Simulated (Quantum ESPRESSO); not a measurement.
# ZnS (F-43m): potentials for phonons, part 2 of 3

Wanted: the same phonon run on ZnS (F-43m) at several levels.

Quantum ESPRESSO 7.5; DFT LDA, scalar-relativistic, plane waves, JTH PAW pseudopotentials.

So far. Step 2 (A first look): A gap of 1.8 eV opens on this mesh, so the crystal is taken as an insulator; the start stands at -5.0 GPa. Step 4 (Self-consistent run for the response): The cell stands at 0.037 GPa, close enough for phonons. The relaxed cell has a = 5.293 Å (conventional setting).

The database entry behind the starting cell differs from later determinations by our own check (about 0.1 % short), so it need not match the best structure at ambient conditions.

### Step 5. Linear response at Γ

At q = 0 one unit cell holds all displacements; symmetry groups them into irreducible representations that are solved one by one. The response to a field gives ε∞ and the Born charges, which polar modes need.

Input file ph.in:

```
phonons
&INPUTPH
  prefix = 'x'
  outdir = './tmp'
  fildyn = 'g.dyn'
  tr2_ph = 1.0d-18
  epsil  = .true.
/
0.000000000000 0.000000000000 0.000000000000
```

Command:

```bash
$ OMP_NUM_THREADS=1 mpirun -n 4 ph.x -nk 4 -in ph.in > ph.out
```

The program printed:

```text
[banners, grids, parts of the stress and lines that vanish by symmetry left out]
[banner, memory and clock lines left out]
Program PHONON v.7.5

     ./tmp/x.save/

     file Zn.upf: wavefunction(s)  0S 0P 0P 3D 0D renormalized
     file S.upf: wavefunction(s)  3S 0S 3P 0P renormalized

     IMPORTANT: XC functional enforced from input :
     Exchange-correlation= PW
                           (   1   4   0   0   0   0   0)
     Any further DFT definition will be discarded
     Please, verify this is what you really want

     G-vector sticks info

     Check: negative core charge=   -0.000007

     negative rho (up, down):  5.340E-02 0.000E+00
     Reading collected, re-writing distributed wavefunctions in ./tmp/

     Number and degeneracy of irreps per q-point
       N         xq(1)         xq(2)         xq(3)   N irreps
       1   0.000000000   0.000000000   0.000000000       2
        3   3

     Calculation of q =    0.0000000   0.0000000   0.0000000

     phonons

     bravais-lattice index     =            0
     lattice parameter (alat)  =       7.0729  a.u.
     unit-cell volume          =     250.1903 (a.u.)^3
     number of atoms/cell      =            2
     number of atomic types    =            2
     kinetic-energy cut-off    =      50.0000  Ry
     charge density cut-off    =     250.0000  Ry
     convergence threshold     =      1.0E-18
     beta                      =       0.7000
     number of iterations used =            4
     Exchange-correlation= PW
                           (   1   4   0   0   0   0   0)

     celldm(1)=    7.07286  celldm(2)=    0.00000  celldm(3)=    0.00000
     celldm(4)=    0.00000  celldm(5)=    0.00000  celldm(6)=    0.00000

     crystal axes: (cart. coord. in units of alat)
               a(1) = (  0.0000  0.7071  0.7071 )
               a(2) = (  0.7071  0.0000  0.7071 )
               a(3) = (  0.7071  0.7071  0.0000 )

     reciprocal axes: (cart. coord. in units 2 pi/alat)
               b(1) = ( -0.7071  0.7071  0.7071 )
               b(2) = (  0.7071 -0.7071  0.7071 )
               b(3) = (  0.7071  0.7071 -0.7071 )

     Atoms inside the unit cell:

     Cartesian axes

     site n.  atom      mass           positions (alat units)
        1  Zn     65.3800   tau(    1) = (    0.35355    0.35355    0.35355  )
        2  S      32.0600   tau(    2) = (    0.00000    0.00000    0.00000  )

     Computing dynamical matrix for
                    q = (   0.0000000   0.0000000   0.0000000 )

     25 Sym.Ops. (with q -> -q+G )

     G cutoff =  316.7893  (  16625 G-vectors)     FFT grid: ( 36, 36, 36)
     G cutoff =  253.4315  (  11935 G-vectors)  smooth grid: ( 32, 32, 32)
     number of k points=    29
                       cart. coord. in units 2pi/alat
        k(    1) = (   0.0000000   0.0000000   0.0000000), wk =   0.0039062
        k(    2) = (   0.0883883   0.0883883  -0.0883883), wk =   0.0312500
        k(    3) = (   0.1767767   0.1767767  -0.1767767), wk =   0.0312500
        [... further k-points left out ...]

     PseudoPot. # 1 for Zn read from file:
     ./pseudo/Zn.upf
     Pseudo is Projector augmented-wave + core cor, Zval = 12.0
     Shape of augmentation charge: SINC**2
     Using radial grid of 1049 points,  6 beta functions with:
                l(1) =   0
                l(2) =   0
                l(3) =   1
                l(4) =   1
                l(5) =   2
                l(6) =   2
     Q(r) pseudized with 0 coefficients

     PseudoPot. # 2 for S  read from file:
     ./pseudo/S.upf
     Pseudo is Projector augmented-wave + core cor, Zval =  6.0
     Shape of augmentation charge: SINC**2
     Using radial grid of  999 points,  4 beta functions with:
                l(1) =   0
                l(2) =   0
                l(3) =   1
                l(4) =   1
     Q(r) pseudized with 0 coefficients

     Mode symmetry, T_d (-43m)  point group:

     Electric field:
     Dielectric constant
     Born effective charges as d Force / d E

     Atomic displacements:
     There are    2 irreducible representations

     Representation     1      3 modes -  To be done

     Representation     2      3 modes -  To be done

     Alpha used in Ewald sum =   2.5000

     negative rho (up, down):  5.340E-02 0.000E+00

     Electric Fields Calculation

      iter #   1   av.it.:   8.4
      thresh= 1.000E-02 alpha_mix =  0.700 |ddv_scf|^2 =  2.775E-07

      iter #   2   av.it.:  13.8
      thresh= 5.267E-05 alpha_mix =  0.700 |ddv_scf|^2 =  3.231E-08

      iter #   3   av.it.:  13.7
      thresh= 1.797E-05 alpha_mix =  0.700 |ddv_scf|^2 =  2.148E-10

      iter #   4   av.it.:  14.0
      thresh= 1.465E-06 alpha_mix =  0.700 |ddv_scf|^2 =  2.871E-12

      iter #   5   av.it.:  14.2
      thresh= 1.694E-07 alpha_mix =  0.700 |ddv_scf|^2 =  1.343E-13

      iter #   6   av.it.:  13.6
      thresh= 3.665E-08 alpha_mix =  0.700 |ddv_scf|^2 =  1.620E-16

      iter #   7   av.it.:  15.1
      thresh= 1.273E-09 alpha_mix =  0.700 |ddv_scf|^2 =  8.828E-18

      iter #   8   av.it.:  15.4
      thresh= 2.971E-10 alpha_mix =  0.700 |ddv_scf|^2 =  2.469E-20

     End of electric fields calculation

          Dielectric constant in cartesian axis

          (       6.310758880      -0.000000000       0.000000000 )
          (       0.000000000       6.310758880       0.000000000 )
          (       0.000000000       0.000000000       6.310758880 )

          Effective charges (d Force / dE) in cartesian axis without acoustic sum rule applied (asr)

           atom    1  Zn    Mean Z*:        1.90549
      Ex  (        1.90549        0.00000        0.00000 )
      Ey  (       -0.00000        1.90549        0.00000 )
      Ez  (        0.00000       -0.00000        1.90549 )
           atom    2  S     Mean Z*:       -1.92836
      Ex  (       -1.92836       -0.00000       -0.00000 )
      Ey  (       -0.00000       -1.92836        0.00000 )
      Ez  (        0.00000        0.00000       -1.92836 )

          Effective charges Sum: Mean:       -0.02287
             -0.02287       -0.00000        0.00000
              0.00000       -0.02287        0.00000
              0.00000        0.00000       -0.02287

          Effective charges (d Force / dE) in cartesian axis with asr applied:
           atom    1  Zn    Mean Z*:        1.91692
      E*x (        1.91692        0.00000        0.00000 )
      E*y (       -0.00000        1.91692       -0.00000 )
      E*z (        0.00000       -0.00000        1.91692 )
           atom    2  S     Mean Z*:       -1.91692
      E*x (       -1.91692       -0.00000       -0.00000 )
      E*y (        0.00000       -1.91692        0.00000 )
      E*z (       -0.00000        0.00000       -1.91692 )

     Representation #   1 modes #   1   2   3

     Self-consistent Calculation

      iter #   1   av.it.:   8.1
      thresh= 1.000E-02 alpha_mix =  0.700 |ddv_scf|^2 =  2.040E-07

      iter #   2   av.it.:  14.0
      thresh= 4.516E-05 alpha_mix =  0.700 |ddv_scf|^2 =  2.062E-08

      iter #   3   av.it.:  13.9
      thresh= 1.436E-05 alpha_mix =  0.700 |ddv_scf|^2 =  3.046E-10

      iter #   4   av.it.:  13.9
      thresh= 1.745E-06 alpha_mix =  0.700 |ddv_scf|^2 =  1.033E-12

      iter #   5   av.it.:  14.1
      thresh= 1.016E-07 alpha_mix =  0.700 |ddv_scf|^2 =  3.236E-14

      iter #   6   av.it.:  14.1
      thresh= 1.799E-08 alpha_mix =  0.700 |ddv_scf|^2 =  2.544E-16

[...]
End of self-consistent calculation

     Convergence has been achieved

     Representation #   2 modes #   4   5   6

     Self-consistent Calculation

[...]
iter #   3   av.it.:  14.2
      thresh= 1.799E-05 alpha_mix =  0.700 |ddv_scf|^2 =  2.048E-09

      iter #   4   av.it.:  14.0
      thresh= 4.526E-06 alpha_mix =  0.700 |ddv_scf|^2 =  1.136E-10

      iter #   5   av.it.:  14.2
      thresh= 1.066E-06 alpha_mix =  0.700 |ddv_scf|^2 =  4.998E-13

      iter #   6   av.it.:  14.9
      thresh= 7.069E-08 alpha_mix =  0.700 |ddv_scf|^2 =  4.214E-15

      iter #   7   av.it.:  14.1
      thresh= 6.492E-09 alpha_mix =  0.700 |ddv_scf|^2 =  1.917E-16

      iter #   8   av.it.:  14.5
      thresh= 1.385E-09 alpha_mix =  0.700 |ddv_scf|^2 =  1.278E-18

      iter #   9   av.it.:  14.6
      thresh= 1.131E-10 alpha_mix =  0.700 |ddv_scf|^2 =  5.705E-21

     End of self-consistent calculation

     Convergence has been achieved

     Number of q in the star =    1
     List of q in the star:
          1   0.000000000   0.000000000   0.000000000

          Dielectric constant in cartesian axis

          (       6.310758880      -0.000000000       0.000000000 )
          (       0.000000000       6.310758880       0.000000000 )
          (       0.000000000       0.000000000       6.310758880 )

          Effective charges (d Force / dE) in cartesian axis without acoustic sum rule applied (asr)

           atom    1  Zn    Mean Z*:        1.90549
      Ex  (        1.90549        0.00000        0.00000 )
      Ey  (       -0.00000        1.90549        0.00000 )
      Ez  (        0.00000       -0.00000        1.90549 )
           atom    2  S     Mean Z*:       -1.92836
      Ex  (       -1.92836       -0.00000       -0.00000 )
      Ey  (       -0.00000       -1.92836        0.00000 )
      Ez  (        0.00000        0.00000       -1.92836 )

          Effective charges Sum: Mean:       -0.02287
             -0.02287       -0.00000        0.00000
              0.00000       -0.02287        0.00000
              0.00000        0.00000       -0.02287

          Effective charges (d Force / dE) in cartesian axis with asr applied:
           atom    1  Zn    Mean Z*:        1.91692
      E*x (        1.91692        0.00000        0.00000 )
      E*y (       -0.00000        1.91692       -0.00000 )
      E*z (        0.00000       -0.00000        1.91692 )
           atom    2  S     Mean Z*:       -1.91692
      E*x (       -1.91692       -0.00000       -0.00000 )
      E*y (        0.00000       -1.91692        0.00000 )
      E*z (       -0.00000        0.00000       -1.91692 )

     Diagonalizing the dynamical matrix

     q = (    0.000000000   0.000000000   0.000000000 )

 **************************************************************************
     freq (    1) =      -0.146494 [THz] =      -4.886511 [cm-1]
     freq (    2) =      -0.146494 [THz] =      -4.886511 [cm-1]
     freq (    3) =      -0.146494 [THz] =      -4.886511 [cm-1]
     freq (    4) =       8.739474 [THz] =     291.517490 [cm-1]
     freq (    5) =       8.739474 [THz] =     291.517490 [cm-1]
     freq (    6) =       8.739474 [THz] =     291.517490 [cm-1]
 **************************************************************************

     Mode symmetry, T_d (-43m)  point group:

     freq (   1-   3) =         -4.9  [cm-1]   --> T_2  G_15 P_4   I+R
     freq (   4-   6) =        291.5  [cm-1]   --> T_2  G_15 P_4   I+R
```

The job ended after 55 s (4 MPI ranks of Arm Neoverse V1, shared host).

This step gave:

```
miss of the charge sum rule                                       : 0.02287 e
largest acoustic frequency at the zone centre before the sum rule : -4.89 cm⁻¹
highest optical zone-centre mode (no LO-TO term)                  : 291.5 cm⁻¹
lowest optical zone-centre mode                                   : 291.5 cm⁻¹
mean high-frequency dielectric constant                           : 6.311
largest Born charge in size (third of the trace)                  : 1.928 e
```

Born charge (rows field, columns displacement), before the sum rule (e), principal values of the symmetric part by kind of site:

| atom | atoms with these values | low | middle | high | mean |
| --- | --- | --- | --- | --- | --- |
| Zn1 | 1 | 1.91 | 1.91 | 1.91 | 1.91 |
| S2 | 1 | -1.93 | -1.93 | -1.93 | -1.93 |

In full for Zn1:

```
1.91 0.00 0.00
0.00 1.91 0.00
0.00 0.00 1.91
```

High-frequency dielectric tensor:

```
6.31 0.00 0.00
0.00 6.31 0.00
0.00 0.00 6.31
```

The acoustic modes at Γ come out as far as 4.9 cm⁻¹ from zero, where they should vanish, a small numerical error; the Born charges miss their sum rule by 0.023 e, which is fair.

### Step 6. Zone-centre analysis

A rigid shift of the crystal must cost nothing, but grids and finite bases break this; the acoustic sum rule is imposed before the matrix is diagonalised again. With Born charges the intensities follow, and the static dielectric tensor.

Input file dynmat.in:

```
&INPUT
  fildyn = 'g.dyn'
  asr    = 'simple'
  fileig = 'dynmat.eig'
  lperm  = .true.
/
```

Command:

```bash
$ dynmat.x -in dynmat.in > dynmat.out
```

The program printed:

```text
[banner, memory and clock lines left out]
Program DYNMAT v.7.5

     Reading Dynamical Matrix from file g.dyn
     ...Force constants read
     ...epsilon and Z* read
     A direction for q was not specified:TO-LO splitting will be absent

     Polarizability (A^3 units)
     multiply by 0.360978 for Clausius-Mossotti correction
        15.668252    0.000000    0.000000
        -0.000000   15.668252    0.000000
         0.000000    0.000000   15.668252

     IR activities are in (D/A)^2/amu units

# mode   [cm-1]    [THz]      IR
    1     -0.00   -0.0000    0.0000
    2     -0.00   -0.0000    0.0000
    3      0.00    0.0000    0.0000
    4    291.54    8.7401    3.9410
    5    291.54    8.7401    3.9410
    6    291.54    8.7401    3.9410

Electronic dielectric permittivity tensor (relative, adimensional)
         6.310759    0.000000    0.000000
        -0.000000    6.310759    0.000000
         0.000000    0.000000    6.310759

 ... with zone-center polar mode contributions
         8.978205    0.000000   -0.000000
         0.000000    8.978205   -0.000000
        -0.000000   -0.000000    8.978205
```

Elapsed: 0.45 s, on 1 thread.

Read from the output:

* mean static dielectric constant: 8.978

Unit eigenvectors of the mass-weighted matrix after the sum rule; no LO-TO term. The modes at Γ (shares of kinetic energy by element, %):

```csv
mode,frequency (cm⁻¹),symmetry,Zn %,S %
1,0.0,acoustic,67,33
2,0.0,acoustic,67,33
3,0.0,acoustic,67,33
4,291.5,T2,33,67
5,291.5,T2,33,67
6,291.5,T2,33,67
```

Displacements in mode 4 (291.5 cm⁻¹), the largest set to 1:
```
Zn1  0.00 -0.49  0.00
S2   0.00  1.00  0.00
```

Degenerate modes summed, no LO-TO term. Lines of the infrared spectrum (strongest = 100):

| position (cm⁻¹) | lines merged | label | IR intensity, relative |
| --- | --- | --- | --- |
| 292 | 3 | T2 | 100 |

Static dielectric tensor (ions relaxed, fixed cell):

```
8.98 0.00 0.00
0.00 8.98 0.00
0.00 0.00 8.98
```

The rule moves no optical mode by more than 0.1 cm⁻¹.

### Step 7. Modes along a direction of q (1 0 0)

A longitudinal polar mode sets up a macroscopic field that stiffens it; the term hangs on the direction from which q goes to zero.

Input file dynmat.in:

```
&INPUT
  fildyn = 'g.dyn'
  asr    = 'simple'
  fileig = 'dynmat.eig'
  q(1)   = 1.0
  q(2)   = 0.0
  q(3)   = 0.0
/
```

Command:

```bash
$ dynmat.x -in dynmat.in > dynmat.out
```

The program printed:

```text
[banner, memory and clock lines left out]
Program DYNMAT v.7.5

     Reading Dynamical Matrix from file g.dyn
     ...Force constants read
     ...epsilon and Z* read

     Polarizability (A^3 units)
     multiply by 0.360978 for Clausius-Mossotti correction
        15.668252    0.000000    0.000000
        -0.000000   15.668252    0.000000
         0.000000    0.000000   15.668252

     IR activities are in (D/A)^2/amu units

# mode   [cm-1]    [THz]      IR
    1     -0.00   -0.0000    0.0000
    2      0.00    0.0000    0.0000
    3      0.00    0.0000    0.0000
    4    291.54    8.7401    3.9410
    5    291.54    8.7401    3.9410
    6    347.74   10.4248    3.9410
```

It took 0.45 s on 1 thread.

This step gave:

```yaml
highest_mode_moved_by_the_lo_to_term: 347.7 cm⁻¹
```

Zone-centre frequencies as printed; negative means imaginary. Modes:

```
mode  frequency (cm⁻¹)
   1                 0
   2                 0
   3                 0
   4             291.5
   5             291.5
   6             347.7
```

The field moves one mode, from 292 to 348 cm⁻¹; the others stay.

### Step 8. Relaxing the cell and atoms, LDA, PseudoDojo NC

Each level has its own equilibrium cell, and frequencies belong to that cell.

The potential files change with the level, under the same file names as before.

This step: DFT LDA, scalar-relativistic, plane waves, PseudoDojo norm-conserving pseudopotentials (Quantum ESPRESSO 7.5).

Input file relax.in:

```
&CONTROL
  calculation   = 'vc-relax'
  prefix        = 'x'
  outdir        = './tmp'
  pseudo_dir    = './pseudo'
  tprnfor       = .true.
  tstress       = .true.
  forc_conv_thr = 2.0d-05
  etot_conv_thr = 1.0d-07
  nstep         = 40
/
&SYSTEM
  ibrav       = 0
  nat         = 2
  ntyp        = 2
  ecutwfc     = 101
  occupations = 'fixed'
  nbnd        = 15
/
&ELECTRONS
  conv_thr         = 1.0d-11
  mixing_beta      = 0.7
  electron_maxstep = 100
/
&IONS
/
&CELL
  press_conv_thr = 0.2
/
ATOMIC_SPECIES
 Zn     65.3800  Zn.upf
 S      32.0600  S.upf
CELL_PARAMETERS angstrom
     0.000000000    2.646557154    2.646557154
     2.646557154    0.000000000    2.646557154
     2.646557154    2.646557154    0.000000000
ATOMIC_POSITIONS crystal
 Zn     0.250000000   0.250000000   0.250000000
 S      0.000000000   0.000000000   0.000000000
K_POINTS automatic
 8 8 8 0 0 0
```

Command:

```bash
$ OMP_NUM_THREADS=1 mpirun -n 4 pw.x -nk 4 -in relax.in > relax.out
```

The program printed:

```text
[banners, grids, parts of the stress and lines that vanish by symmetry left out]
[banner, memory and clock lines left out]
Program PWSCF v.7.5

[...]
kinetic-energy cutoff     =     101.0000  Ry
     charge density cutoff     =     404.0000  Ry
     scf convergence threshold =      1.0E-11
[...]
energy convergence thresh.=      1.0E-07
     force convergence thresh. =      2.0E-05
     press convergence thresh. =      2.0E-01
     Exchange-correlation= SLA  PW   NOGX NOGC
                           (   1   4   0   0   0   0   0)
[...]
24 Sym. Ops. (no inversion) found
[...]
number of k points=    29
[...]
End of self-consistent calculation
[...]
highest occupied, lowest unoccupied level (ev):     7.9666   10.1008
!    total energy              =    -440.08069460 Ry
[...]
convergence has been achieved in  10 iterations
[...]
kinetic-energy cutoff     =     101.0000  Ry
     charge density cutoff     =     404.0000  Ry
     scf convergence threshold =      1.0E-13
[...]
press convergence thresh. =      2.0E-01
     Exchange-correlation= SLA  PW   NOGX NOGC
                           (   1   4   0   0   0   0   0)
[...]
24 Sym. Ops. (no inversion) found
[...]
number of k points=    29
[...]
End of self-consistent calculation
[...]
highest occupied, lowest unoccupied level (ev):     7.9275   10.0503
!    total energy              =    -440.08069924 Ry
[...]
convergence has been achieved in  12 iterations
[...]
atom    1 type  1   force =     0.00000000    0.00000000    0.00000000
     atom    2 type  2   force =     0.00000000    0.00000000   -0.00000000
     Total force =     0.000000     Total SCF correction =     0.000000
[...]
total   stress  (Ry/bohr**3)                   (kbar)     P=       -0.00
[...]
XML data file, charge density, pseudopotentials, collected wavefunctions
```

Elapsed: 39 s, on 4 MPI ranks; 2.6 min of CPU time.

Little changed from the start: no atom moved by 0.005 Å and no cell edge by 0.1 %.

This step gave:

```yaml
volume_per_atom: 18.58 Å³
pressure: 0 GPa
```

The volume changes by +0.3 % from the cell with which this run began.

### Step 9. Self-consistent run for the response, LDA, PseudoDojo NC

Input file scf.in:

```
&CONTROL
  calculation = 'scf'
  prefix      = 'x'
  outdir      = './tmp'
  pseudo_dir  = './pseudo'
  tprnfor     = .true.
  tstress     = .true.
/
&SYSTEM
  ibrav       = 0
  nat         = 2
  ntyp        = 2
  ecutwfc     = 84.0
  occupations = 'fixed'
  nbnd        = 15
/
&ELECTRONS
  conv_thr         = 1.0d-12
  mixing_beta      = 0.7
  electron_maxstep = 100
/
ATOMIC_SPECIES
 Zn     65.3800  Zn.upf
 S      32.0600  S.upf
CELL_PARAMETERS angstrom
     0.000000000    2.648780322    2.648780322
     2.648780322    0.000000000    2.648780322
     2.648780322    2.648780322    0.000000000
ATOMIC_POSITIONS crystal
 Zn     0.250000000   0.250000000   0.250000000
 S      0.000000000   0.000000000   0.000000000
K_POINTS automatic
 8 8 8 0 0 0
```

Command:

```bash
$ OMP_NUM_THREADS=1 mpirun -n 4 pw.x -nk 4 -in scf.in > scf.out
```

The program printed:

```text
[banners, grids, parts of the stress and lines that vanish by symmetry left out]
[banner, memory and clock lines left out]
Program PWSCF v.7.5

[...]
kinetic-energy cutoff     =      84.0000  Ry
     charge density cutoff     =     336.0000  Ry
     scf convergence threshold =      1.0E-12
[...]
Exchange-correlation= SLA  PW   NOGX NOGC
                           (   1   4   0   0   0   0   0)
[...]
24 Sym. Ops. (no inversion) found
[...]
number of k points=    29
[...]
End of self-consistent calculation
[...]
highest occupied, lowest unoccupied level (ev):     7.9275   10.0503
!    total energy              =    -440.08068500 Ry
[...]
convergence has been achieved in  11 iterations
[...]
atom    1 type  1   force =    -0.00000000    0.00000000    0.00000000
     atom    2 type  2   force =     0.00000000    0.00000000   -0.00000000
     Total force =     0.000000     Total SCF correction =     0.000000
[...]
total   stress  (Ry/bohr**3)                   (kbar)     P=       -0.00
[...]
XML data file, charge density, pseudopotentials, collected wavefunctions
```

The job ended after 10 s (4 MPI ranks; 42 s of CPU time).

(Continued in part 3 of 3.)

[Host names and launcher messages were left out of these logs when they were recorded.]

[Logs are printed without paths, hosts, clocks, repeated set-up lines and the standing remarks that a program may print on its own settings, such as how far it seeks lower states.]

[Hosts, paths, dates, database ids (printed as entryN), source tags and the programs' standing remarks are cut or masked in the printed files.]
